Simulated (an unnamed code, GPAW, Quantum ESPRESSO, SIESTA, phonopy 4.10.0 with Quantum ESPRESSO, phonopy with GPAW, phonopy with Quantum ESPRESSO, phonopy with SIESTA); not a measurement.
# Sn (Fd-3m): phonons from several programs

Aim: the phonons of Sn (Fd-3m) from the forces of several programs and bases.

Main program and level: Quantum ESPRESSO 7.5; DFT LDA, plane waves, GBRV ultrasoft pseudopotentials (first level).

The database entry behind the starting cell differs from later determinations by our own check (about 0.3 % short, nanocrystals), so it need not match the best structure at ambient conditions.

## (1) The starting structure

The structure is cubic, space group Fd-3m (No. 227). Conventional cell: a = 6.467 Å, b = 6.467 Å, c = 6.467 Å, α = 90.00°, β = 90.00°, γ = 90.00°. Nearest to Sn lie 4 Sn at 2.80 Å.

## (2) A probe with smearing

A cheap run with smearing and empty bands tells whether the crystal has a gap, which sets the smearing width and the k meshes later on.

This step: DFT LDA, scalar-relativistic, plane waves, PAW; PAW set soft_1 (unnamed code).

Contents of input.yaml:

```yaml
crystal:
  lattice:
    - [0.0, 3.2333428, 3.2333428]
    - [3.2333428, 0.0, 3.2333428]
    - [3.2333428, 3.2333428, 0.0]
  atoms:
    - { symbol: Sn, position: [0.0, 0.0, 0.0] }
    - { symbol: Sn, position: [0.25, 0.25, 0.25] }
kpoints:
  mp_grid: { grid: [6, 6, 6] }
hamiltonian:
  xc: lda
  pseudopotentials: { kind: paw, paw: { folder: soft_1 }, xc_functional: pbe }
scf:
  occupations: { method: gaussian, width: 0.1 }
output:
  forces: true
  stress: true
  eigenvalues: true
```

Launch:

```sh
$ dft run input.yaml --threads 4 --pin off --max-ram 9216MiB --backend cpu --events-out ev --progress --plain --runs-dir out
```

Numbers of over 12 decimals in the logs are rounded to 6 here.

The log of the run:

```text
Engine: dft, x86_64-unknown-linux-gnu
Pseudopotentials: kind: paw
Pseudopotential: Sn, paw, valence charge 14, recommended cutoff 420 eV (normal), soft_1/Sn.paw
Functional definition: SPW92
  exchange = slater_x
  correlation = pw_c
Crystal: 2 atoms, lattice volume = 67.606 Å³
Basis set: ecut = 420 eV, 1363 PW (Γ)
Bands: 18, of which v1, the nominal top of the filled ones, is band 14 counted from 1 (13 counted from 0)
Symmetry: 48 space group operations
Space group: Fd-3m (ITA 227), of the structure as read, at distance tolerance 4.1e-5 Å
k-points: 16 of 216
Non-local potential: Sn, projectors of the file, l = 0: 2, l = 1: 2, l = 2: 2, l = 3: 1
PAW form: soft (Blöchl's): semilocal exchange-correlation on the pseudo side does not see the compensation charge
PAW frozen core: Sn, regenerated for the run's functional, and the local potential with it (the file was generated under x = pbe(κ = 0.804, μ = 0.219515), c = pbe(β = 0.066725))
[...]
E_ewald      = -2351.022677
  E_core_change = 0.849782  (= ΣΔE_core)
  E_smearing   = -0.001157  (= −TS)
  E_closure    = -0.000000  (closes the sum)
  Σ components = -11759.113462   (vs F -11759.113462, Δ=0.00e0)
--- Forces (eV/Å), atoms counted from 1 ---
  atom   1  Sn     0.00000000     0.00000000     0.00000000
  atom   2  Sn    -0.00000000     0.00000000    -0.00000000
  max |Σ_I F_I| component: 1.39e-17 eV/Å
--- Stress (GPa, compression-positive) ---
        0.191702       0.000000       0.000000
        0.000000       0.191702       0.000000
       -0.000000       0.000000       0.191702
  P = ⅓ Tr σ = 0.1917 GPa (1.917 kbar)
--- Band table (eV; the first three rows and the last of 16) ---
  k-point 0: bands = [... 10 lower, -3.0459, 6.9108, 7.7803, 7.7803, 7.7803, 9.8421, 9.8421, 9.8421]
  k-point 1: bands = [... 10 lower, -2.7767, 4.8064, 7.3296, 7.3296, 8.1701, 10.4127, 10.4127, 11.0021]
  k-point 2: bands = [... 10 lower, -2.0371, 2.4850, 6.7688, 6.7688, 7.7611, 10.9026, 10.9026, 13.2559]
  k-point 15: bands = [... 10 lower, 0.1189, 0.1189, 4.7271, 4.7271, 9.9313, 9.9313, 13.0279, 13.0279]
[key lines of the parts left out:]
SCF converged after 6 iterations
Free energy (F): -11759.113462 eV
Fermi energy:    7.583767 eV
```

Elapsed: 0.56 s, on 4 threads of Intel Xeon at 2.70GHz, shared host; peak memory 0.32 GiB; 1.3 s of CPU time.

Numbers from this step:

```yaml
pressure: 0.1917 GPa
volume_per_atom: 33.80 Å³
gap_on_the_k_mesh: 0 eV
```

No gap opens on this mesh, so smearing is kept; the start stands at 0.19 GPa.

## (3) Relaxing the cell, Quantum ESPRESSO LDA

A level has its own equilibrium cell, which is sought here; levels that aren't relaxed below take the first one's cell. Plane waves with GBRV ultrasoft potentials: the basis doesn't move with the atoms and converges with the cutoff.

This step: DFT LDA, plane waves, GBRV ultrasoft pseudopotentials (Quantum ESPRESSO 7.5).

Contents of relax.py:

```python
import os
import numpy as np
from ase.io import read, write
from ase.calculators.espresso import Espresso, EspressoProfile
from ase.constraints import FixSymmetry
from ase.optimize import BFGS
from ase.filters import FrechetCellFilter

def calculator(label):
    return Espresso(profile=EspressoProfile(command='mpirun -n 4 pw.x -nk 4', pseudo_dir=os.path.abspath('pseudo')), directory=label,
                    pseudopotentials={'Sn': 'Sn.upf'}, kpts=(12, 12, 12),
                    input_data=dict(ecutwfc=54.0, ecutrho=324.0, occupations='smearing', smearing='fd', degauss=0.00735, conv_thr=1e-10,
                                    mixing_beta=0.7, electron_maxstep=200, tprnfor=True, tstress=True, disk_io='none'))

atoms = read('POSCAR')
atoms.set_constraint(FixSymmetry(atoms, symprec=1e-3))
atoms.calc = calculator('relax')
opt = BFGS(FrechetCellFilter(atoms), trajectory='relax.traj')
if not opt.run(fmax=0.002, steps=80):
    raise RuntimeError('relaxation not converged')
print('cell', atoms.cell.cellpar().round(4), 'volume per atom', round(atoms.get_volume() / len(atoms), 4))
```

Contents of POSCAR:

```
Sn
 1.0000000000000000
     0.0000000000000000    3.2333428000000000    3.2333428000000000
     3.2333428000000000    0.0000000000000000    3.2333428000000000
     3.2333428000000000    3.2333428000000000    0.0000000000000000
 Sn 
   2
Direct
  0.0000000000000000  0.0000000000000000 -0.0000000000000000
  0.2500000000000000  0.2500000000000000  0.2500000000000000
```

Launch:

```sh
$ python relax.py
```

The log of the run:

```text
[clock times left out]
Step          Energy          fmax
BFGS:    0    -4323.922413        0.229670
BFGS:    1    -4323.921915        0.181599
BFGS:    2    -4323.915923        0.004062
BFGS:    3    -4323.916132        0.002153
BFGS:    4    -4323.916391        0.003247
BFGS:    5    -4323.916178        0.001274
cell [ 4.5378  4.5378  4.5378 60.     60.     60.    ] volume per atom 33.0369
```

Relaxation path:

| step | energy less that of the first step (eV) | volume (Å³) |
| --- | --- | --- |
| 1 | 0.0000 | 67.61 |
| 2 | 0.0005 | 67.27 |
| 3 | 0.0065 | 66.03 |
| 4 | 0.0063 | 66.06 |
| 5 | 0.0060 | 66.09 |
| 6 | 0.0062 | 66.07 |

| conventional cell, symmetrised | before | after | change |
| --- | --- | --- | --- |
| a (Å) | 6.467 | 6.417 | -0.8 % |
| b (Å) | 6.467 | 6.417 | -0.8 % |
| c (Å) | 6.467 | 6.417 | -0.8 % |
| volume (Å³/atom) | 33.80 | 33.04 | -2.3 % |

The relaxed structure:

```cif
data_structure
_symmetry_space_group_name_H-M 'P 1'
_symmetry_Int_Tables_number 1
_cell_length_a 4.5378
_cell_length_b 4.5378
_cell_length_c 4.5378
_cell_angle_alpha 60.000
_cell_angle_beta 60.000
_cell_angle_gamma 60.000
_cell_volume 66.07
loop_
_atom_site_label
_atom_site_type_symbol
_atom_site_fract_x
_atom_site_fract_y
_atom_site_fract_z
_atom_site_occupancy
Sn1 Sn 0.00000 0.00000 0.00000 1
Sn2 Sn 0.25000 0.25000 0.25000 1
```

Numbers from this step:

* volume per atom: 33.04 Å³

The energy was lower at 67.6 Å³ than at the end (66.1 Å³): at this cutoff Pulay stress pulls the cell too small.

## (4) Forces on displaced supercells, Quantum ESPRESSO LDA (own cell)

Moving one atom of a 2×2×2 supercell by 0.02 Å and reading all forces gives a row of force constants; symmetry keeps the number of cells small.

Contents of forces.py:

```python
import os
import numpy as np
from ase.io import read, write
from ase.calculators.espresso import Espresso, EspressoProfile
from glob import glob

def calculator(label):
    return Espresso(profile=EspressoProfile(command='mpirun -n 4 pw.x -nk 4', pseudo_dir=os.path.abspath('pseudo')), directory=label,
                    pseudopotentials={'Sn': 'Sn.upf'}, kpts=(5, 5, 5),
                    input_data=dict(ecutwfc=40.0, ecutrho=240.0, occupations='smearing', smearing='fd', degauss=0.00735, conv_thr=1e-10,
                                    mixing_beta=0.7, electron_maxstep=200, tprnfor=True, tstress=False, disk_io='none'))

forces = []
for name in sorted(glob('POSCAR-*')):
    atoms = read(name, format='vasp')
    atoms.calc = calculator(name.replace('POSCAR', 'disp'))
    forces.append(atoms.get_forces())
    print(name, 'energy', round(atoms.get_potential_energy(), 6), 'eV  largest force', round(float(abs(forces[-1]).max()), 5), 'eV/A', flush=True)
np.save('forces.npy', np.array(forces))
```

Contents of POSCAR:

```
Sn
 1.0000000000000000
     0.0000000000000000    3.2087302999999996    3.2087303000000005
     3.2087302999999996    0.0000000000000000    3.2087303000000000
     3.2087302999999996    3.2087302999999991    0.0000000000000000
 Sn 
   2
Direct
  0.0000000000000000  0.0000000000000000  0.0000000000000000
  0.2500000000000000  0.2500000000000000  0.2500000000000000
```

Contents of displace.py:

```python
import phonopy
from phonopy.interface.calculator import read_crystal_structure, write_supercells_with_displacements

cell, info = read_crystal_structure('POSCAR', interface_mode='vasp')
ph = phonopy.Phonopy(cell, supercell_matrix=[2, 2, 2], primitive_matrix='P')
ph.generate_displacements(distance=0.02)
write_supercells_with_displacements('vasp', ph.supercell, ph.supercells_with_displacements)
ph.save('phonopy_disp.yaml')
print(len(ph.supercells_with_displacements), 'displaced supercells of', len(ph.supercell), 'atoms')
```

Launch:

```sh
$ python displace.py
$ python forces.py
```

The log of the run:

```text
POSCAR-001 energy -34589.336682 eV  largest force 0.1237 eV/A
```

The largest force component is 0.12 eV/Å. The forces are taken at 40 Ry, well under the cutoff of the relaxation, so they carry a larger basis error.

## (5) Force constants by phonopy, Quantum ESPRESSO LDA (own cell)

Forces over shifts give the constants, symmetry fills in the rest, and the drift of the forces is removed so that the acoustic modes vanish at Γ. Only wavevectors that fit the supercell are exact.

Contents of phonons.py:

```python
import numpy as np
import phonopy

ph = phonopy.load('phonopy_disp.yaml', produce_fc=False, is_nac=False)
f = np.load('forces.npy')
ph.forces = f - f.mean(axis=1, keepdims=True)
ph.produce_force_constants()
ph.symmetrize_force_constants()
ph.run_mesh([2, 2, 2], is_gamma_center=True)
for q, w, x in zip(ph.mesh.qpoints, ph.mesh.weights, ph.mesh.frequencies):
    print('q', np.round(q, 4), 'weight', w, 'THz', np.round(x, 3))
ph.run_mesh([15, 15, 15], is_gamma_center=True)
ph.run_thermal_properties(temperatures=[100, 300], cutoff_frequency=0.05)
for t, F, S, C in zip(*ph.thermal_properties.thermal_properties):
    print(f'T {t:.0f} K  F {F:.3f} kJ/mol  S {S:.3f} J/K/mol  Cv {C:.3f} J/K/mol')
```

Launch:

```sh
$ python phonons.py
```

The log of the run:

```text
q [0. 0. 0.] weight 1 THz [-0.     0.     0.     5.747  5.747  5.747]
q [-0.5  0.   0. ] weight 4 THz [0.884 0.884 3.998 4.97  5.786 5.786]
q [-0.5 -0.5  0. ] weight 3 THz [0.985 0.985 4.676 4.676 5.65  5.65 ]
T 100 K  F 2.573 kJ/mol  S 39.778 J/K/mol  Cv 37.025 J/K/mol
T 300 K  F -10.894 kJ/mol  S 88.086 J/K/mol  Cv 48.031 J/K/mol
```

Worked out from the results:

* share of modes beyond 3i cm⁻¹ on the dense interpolated mesh: 0
* mean frequency: 124.7 cm⁻¹
* Debye temperature (second moment): 263 K
* logarithmic mean frequency: 98.8 cm⁻¹
* lowest frequency on the path: 0 cm⁻¹
* highest optical zone-centre mode (no LO-TO term): 191.7 cm⁻¹
* lowest optical zone-centre mode: 191.7 cm⁻¹
* lowest mode on the q mesh (acoustic ones at the zone centre apart): 29.49 cm⁻¹
* zero-point energy per atom: 23.18 meV
* heat capacity at 300 K: 24.02 J/(mol atoms K)
* vibrational entropy at 300 K: 44.06 J/(mol atoms K)

No LO-TO term; unit eigenvectors of the mass-weighted matrix. Modes at Γ:

| mode | frequency (cm⁻¹) | symmetry |
| --- | --- | --- |
| 1 | 0.0 | T1u |
| 2 | 0.0 | T1u |
| 3 | 0.0 | T1u |
| 4 | 191.7 | T2g |
| 5 | 191.7 | T2g |
| 6 | 191.7 | T2g |

Displacements in mode 5 (191.7 cm⁻¹), the largest set to 1:
```
Sn1  1.00  0.00  0.00
Sn2 -1.00  0.00  0.00
```

Frequencies (cm⁻¹) at each irreducible wavevector; negative means imaginary. Frequencies by wavevector:

| q (fractions) | star | mode 1 | mode 2 | mode 3 | mode 4 | mode 5 | mode 6 |
| --- | --- | --- | --- | --- | --- | --- | --- |
| 0 0 0 | 1 | 0 | 0 | 0 | 191.7 | 191.7 | 191.7 |
| -0.5 0 0 | 4 | 29.49 | 29.49 | 133.3 | 165.8 | 193 | 193 |
| -0.5 -0.5 0 | 3 | 32.85 | 32.85 | 156 | 156 | 188.5 | 188.5 |

Phonopy, no LO-TO term. The phonon branches at the labelled points (cm⁻¹):

| point | branch 1 | branch 2 | branch 3 | branch 4 | branch 5 | branch 6 |
| --- | --- | --- | --- | --- | --- | --- |
| Γ | 0 | 0 | 0 | 192 | 192 | 192 |
| halfway | 22 | 22 | 89 | 187 | 191 | 191 |
| X | 33 | 33 | 156 | 156 | 188 | 188 |
| halfway | 33 | 47 | 152 | 155 | 189 | 190 |
| U | 33 | 66 | 142 | 154 | 190 | 192 |
| jump to K | 33 | 66 | 142 | 154 | 190 | 192 |
| halfway | 25 | 42 | 88 | 183 | 192 | 193 |
| Γ | 0 | 0 | 0 | 192 | 192 | 192 |
| halfway | 21 | 21 | 79 | 186 | 192 | 192 |
| L | 30 | 30 | 133 | 166 | 193 | 193 |
| halfway | 35 | 60 | 131 | 161 | 192 | 193 |
| W | 57 | 57 | 146 | 146 | 191 | 191 |
| halfway | 46 | 46 | 151 | 151 | 190 | 190 |
| X | 33 | 33 | 156 | 156 | 188 | 188 |

The phonon branches as a text plot (rows in cm⁻¹):

```
    189 |********************************************************
    181 |       **             **            **
    173 |         **          *                **
    165 |           *        *                   ******
    157 |            ********                          **      **
    149 |           *   *                                ******
    141 |          *     *                               *
    133 |                 **                     ********
    125 |         *         *                   *
    117 |        *           *                 *
    109 |                     *
    101 |       *              *              *
     93 |      *                             *
     85 |                       *
     76 |     *                  *          *
     68 |                 ****             *           **
     60 |    *           *    *   *                   *  ***
     52 |               *      *          *          *   *  **
     44 |   *          *        *  *                *  **     *
     36 |           ********     *       *         * **        **
     28 |  *    ****        *****   *   *     *******
     20 |     **                 *** **    ***
     12 | ****                     **    **
      4 |**                          ****
         Γ           X  U|K            Γ         L        W     X
```

Harmonic thermodynamic functions per atom, summed by phonopy over a mesh off the zone centre; melting is ignored. Thermodynamic functions:

| T (K) | F_vib (meV/atom) | S (J/mol-atom/K) | C_V (J/mol-atom/K) |
| --- | --- | --- | --- |
| 0 | 23.18 | 0 | 0 |
| 50 | 21.05 | 9.639 | 11.02 |
| 100 | 13.32 | 19.9 | 18.52 |
| 200 | -15.49 | 34.51 | 22.95 |
| 300 | -56.5 | 44.06 | 24.02 |
| 400 | -106 | 51.03 | 24.41 |
| 500 | -161.8 | 56.51 | 24.6 |
| 600 | -222.7 | 61 | 24.71 |
| 700 | -288 | 64.81 | 24.77 |
| 800 | -356.9 | 68.12 | 24.81 |
| 900 | -429.1 | 71.05 | 24.84 |
| 1000 | -504.1 | 73.67 | 24.86 |

The lowest mode on the 2×2×2 mesh, acoustic ones at Γ apart, lies at 29 cm⁻¹.

## (6) The level's own cell, GPAW LDA

A level has its own equilibrium cell, which is sought here; levels that aren't relaxed below take the first one's cell. Plane waves don't move with the atoms and converge with the cutoff; the PAW setups add fixed atomic parts.

This step: DFT LDA, scalar-relativistic, plane waves, GPAW PAW setups (GPAW 26.7.0).

Contents of relax.py:

```python
import os
import numpy as np
from ase.io import read, write
from gpaw import GPAW, PW, FermiDirac
from ase.constraints import FixSymmetry
from ase.optimize import BFGS
from ase.filters import FrechetCellFilter

def calculator(label):
    return GPAW(mode=PW(650), xc='LDA', kpts={'size': (12, 12, 12), 'gamma': True}, occupations=FermiDirac(0.1),
                convergence={'forces': 1e-4, 'density': 1e-7}, maxiter=200, txt=label + '.txt')

atoms = read('POSCAR')
atoms.set_constraint(FixSymmetry(atoms, symprec=1e-3))
atoms.calc = calculator('relax')
opt = BFGS(FrechetCellFilter(atoms), trajectory='relax.traj')
if not opt.run(fmax=0.002, steps=80):
    raise RuntimeError('relaxation not converged')
print('cell', atoms.cell.cellpar().round(4), 'volume per atom', round(atoms.get_volume() / len(atoms), 4))
```

POSCAR is that of step 4.

Launch:

```sh
$ mpirun -n 4 gpaw python relax.py
```

The log of the run:

```text
[clock times left out]
Step          Energy          fmax
BFGS:    0       -9.428292        0.193527
BFGS:    1       -9.429728        0.152073
BFGS:    2       -9.432099        0.004105
BFGS:    3       -9.432101        0.000092
cell [ 4.5679  4.5679  4.5679 60.     60.     60.    ] volume per atom 33.697
cell [ 4.5679  4.5679  4.5679 60.     60.     60.    ] volume per atom 33.697
cell [ 4.5679  4.5679  4.5679 60.     60.     60.    ] volume per atom 33.697
cell [ 4.5679  4.5679  4.5679 60.     60.     60.    ] volume per atom 33.697
```

Step by step:

| step | energy less that of the first step (eV) | volume (Å³) |
| --- | --- | --- |
| 1 | 0.0000 | 66.07 |
| 2 | -0.0014 | 66.35 |
| 3 | -0.0038 | 67.37 |
| 4 | -0.0038 | 67.39 |

| conventional cell, symmetrised | before | after | change |
| --- | --- | --- | --- |
| a (Å) | 6.417 | 6.460 | +0.7 % |
| b (Å) | 6.417 | 6.460 | +0.7 % |
| c (Å) | 6.417 | 6.460 | +0.7 % |
| volume (Å³/atom) | 33.04 | 33.70 | +2.0 % |

Final coordinates:

```xyz
2
Lattice="0.0000 3.2300 3.2300 3.2300 0.0000 3.2300 3.2300 3.2300 0.0000" Properties=species:S:1:pos:R:3 pbc="T T T"
Sn    0.0000    0.0000    0.0000
Sn    1.6150    1.6150    1.6150
```

Numbers from this step:

| Item | Value |
| --- | --- |
| volume per atom | 33.70 Å³ |

Its volume is 2.0 % above that of the first level. The cutoff is raised for this step, since the stress converges more slowly than the forces and a low one would shrink the cell.

## (7) Forces on displaced supercells, GPAW LDA (own cell)

Contents of forces.py:

```python
import os
import numpy as np
from ase.io import read, write
from gpaw import GPAW, PW, FermiDirac
from glob import glob
from ase.parallel import parprint, world

def calculator(label):
    return GPAW(mode=PW(600), xc='LDA', kpts={'size': (5, 5, 5), 'gamma': True}, occupations=FermiDirac(0.1),
                convergence={'forces': 1e-4, 'density': 1e-7}, maxiter=200, txt=label + '.txt')

forces = []
for name in sorted(glob('POSCAR-*')):
    atoms = read(name, format='vasp')
    atoms.calc = calculator(name.replace('POSCAR', 'disp'))
    forces.append(atoms.get_forces())
    parprint(name, 'energy', round(atoms.get_potential_energy(), 6), 'eV  largest force', round(float(abs(forces[-1]).max()), 5), 'eV/A', flush=True)
if world.rank == 0:
    np.save('forces.npy', np.array(forces))
```

Contents of POSCAR:

```
Sn
 1.0000000000000000
     0.0000000000000000    3.2299587999999986    3.2299587999999981
     3.2299587999999986    0.0000000000000000    3.2299587999999986
     3.2299587999999986    3.2299587999999986    0.0000000000000000
 Sn 
   2
Direct
  0.0000000000000000  0.0000000000000000 -0.0000000000000000
  0.2500000000000000  0.2500000000000000  0.2500000000000000
```

displace.py is that of step 4.

Launch:

```sh
$ python displace.py
$ mpirun -n 4 gpaw python forces.py
```

The log of the run:

```text
POSCAR-001 energy -75.415454 eV  largest force 0.11585 eV/A
```

Numbers from this step:

```yaml
net_force_left_over_by_displaced_cell: 0 eV/Å
```

The largest force component is 0.12 eV/Å.

(Part 1 of 3 ends here.)

[Host names and launcher messages were left out of these logs when they were recorded.]

[Logs are printed without paths, hosts, clocks, repeated set-up lines and the standing remarks that a program may print on its own settings, such as how far it seeks lower states.]

[Hosts, paths, dates, database ids (printed as entryN), source tags and the programs' standing remarks are cut or masked in the printed files.]
